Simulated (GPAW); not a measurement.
A computed O K-edge spectrum of one site in a crystal of O and Ti, with its zero at a photon energy of about 527.1 eV (raw 536.0 eV, less 8.8 eV of added terms; LDA puts this hole about 4 eV below PBE, itself good to a few eV). Method: GPAW, LDA, excited-electron core hole (neutral cell) in a small cell, dipole transitions, broadening that rises with energy.

Energy from the lowest empty level; intensity scaled to a mean of 1 over the first 20 eV:

| E (eV) | intensity |
| --- | --- |
| -2.0 | 0.00 |
| -1.0 | 0.01 |
| 0.0 | 1.53 |
| 1.0 | 1.72 |
| 2.0 | 1.36 |
| 3.0 | 1.59 |
| 4.0 | 0.90 |
| 5.0 | 0.42 |
| 6.0 | 1.00 |
| 7.0 | 1.31 |
| 8.0 | 1.14 |
| 9.0 | 1.21 |
| 10.0 | 1.23 |
| 11.0 | 1.20 |
| 12.0 | 0.96 |
| 13.0 | 0.62 |
| 14.0 | 0.39 |
| 15.0 | 0.39 |
| 16.0 | 0.67 |
| 17.0 | 0.94 |
| 18.0 | 0.87 |
| 19.0 | 0.66 |
| 20.0 | 0.51 |
| 21.0 | 0.43 |
| 22.0 | 0.41 |
| 23.0 | 0.46 |
| 24.0 | 0.56 |
| 25.0 | 0.71 |
| 26.0 | 0.89 |
| 27.0 | 1.13 |
| 28.0 | 1.45 |
| 29.0 | 1.75 |
| 30.0 | 1.85 |
| 31.0 | 1.66 |
| 32.0 | 1.25 |

Q: What surroundings does the absorber have?

A K edge sees empty p states; the first features are O p mixed into the empty d states of the Ti neighbours, and the broad ones above probably into the cations' higher empty bands. It is atom 5 of Ti4O5 (I4/m), with 4 Ti at 2.01 Å (square planar, site symmetry 4/m). Its main maxima below 24 eV lie at 0.5 eV (2.40), 2.5 eV (1.81), 3.4 eV (1.64), 7.1 eV (1.31), 9.6 eV (1.23) and 17.3 eV (0.95). A near-edge spectrum doesn't fix the structure by itself; it is matched against candidates. The unit cell's mesh shows no gap over 0.35 eV. That is right for a metallic compound; for a small-gap or correlated insulator it would be the fault of the functional or of the assumed magnetic order, and the hole would be screened too well. The crystal has 2 inequivalent O sites and not all are shown here, while a measurement adds them all. The mesh is coarse (0.27 Å⁻¹ between points), so small maxima may be mesh ripples. The structure is a computed Materials Project entry and may be a hypothetical form.

Run times and hardware (GPAW, LDA, Ti4O5, cutoff 500 eV), all on 4 MPI ranks of Arm Neoverse N1, shared host:

| run | atoms | k-mesh | spectrum's k-mesh | empty bands | core hole | wall time |
| --- | --- | --- | --- | --- | --- | --- |
| SCF | 9 | 7×7×7 | – | – | – | 96 s |
| core-level spectrum | 27 | 4×4×4 | 4×4×4 | 224 | XCH | 21 min |

[Hosts, paths, dates, database ids (printed as entryN), source tags and the programs' standing remarks are cut or masked in the printed files.]

[Lists of maxima count a maximum above −3 eV only where it reaches 4 % of the highest in the window and stands out from its surroundings by 2 % of it (1.5 % where it reaches 55 %); shoulders and weaker maxima are passed over, and of the rest the first, up to two pre-edge ones and the few strongest are named.]
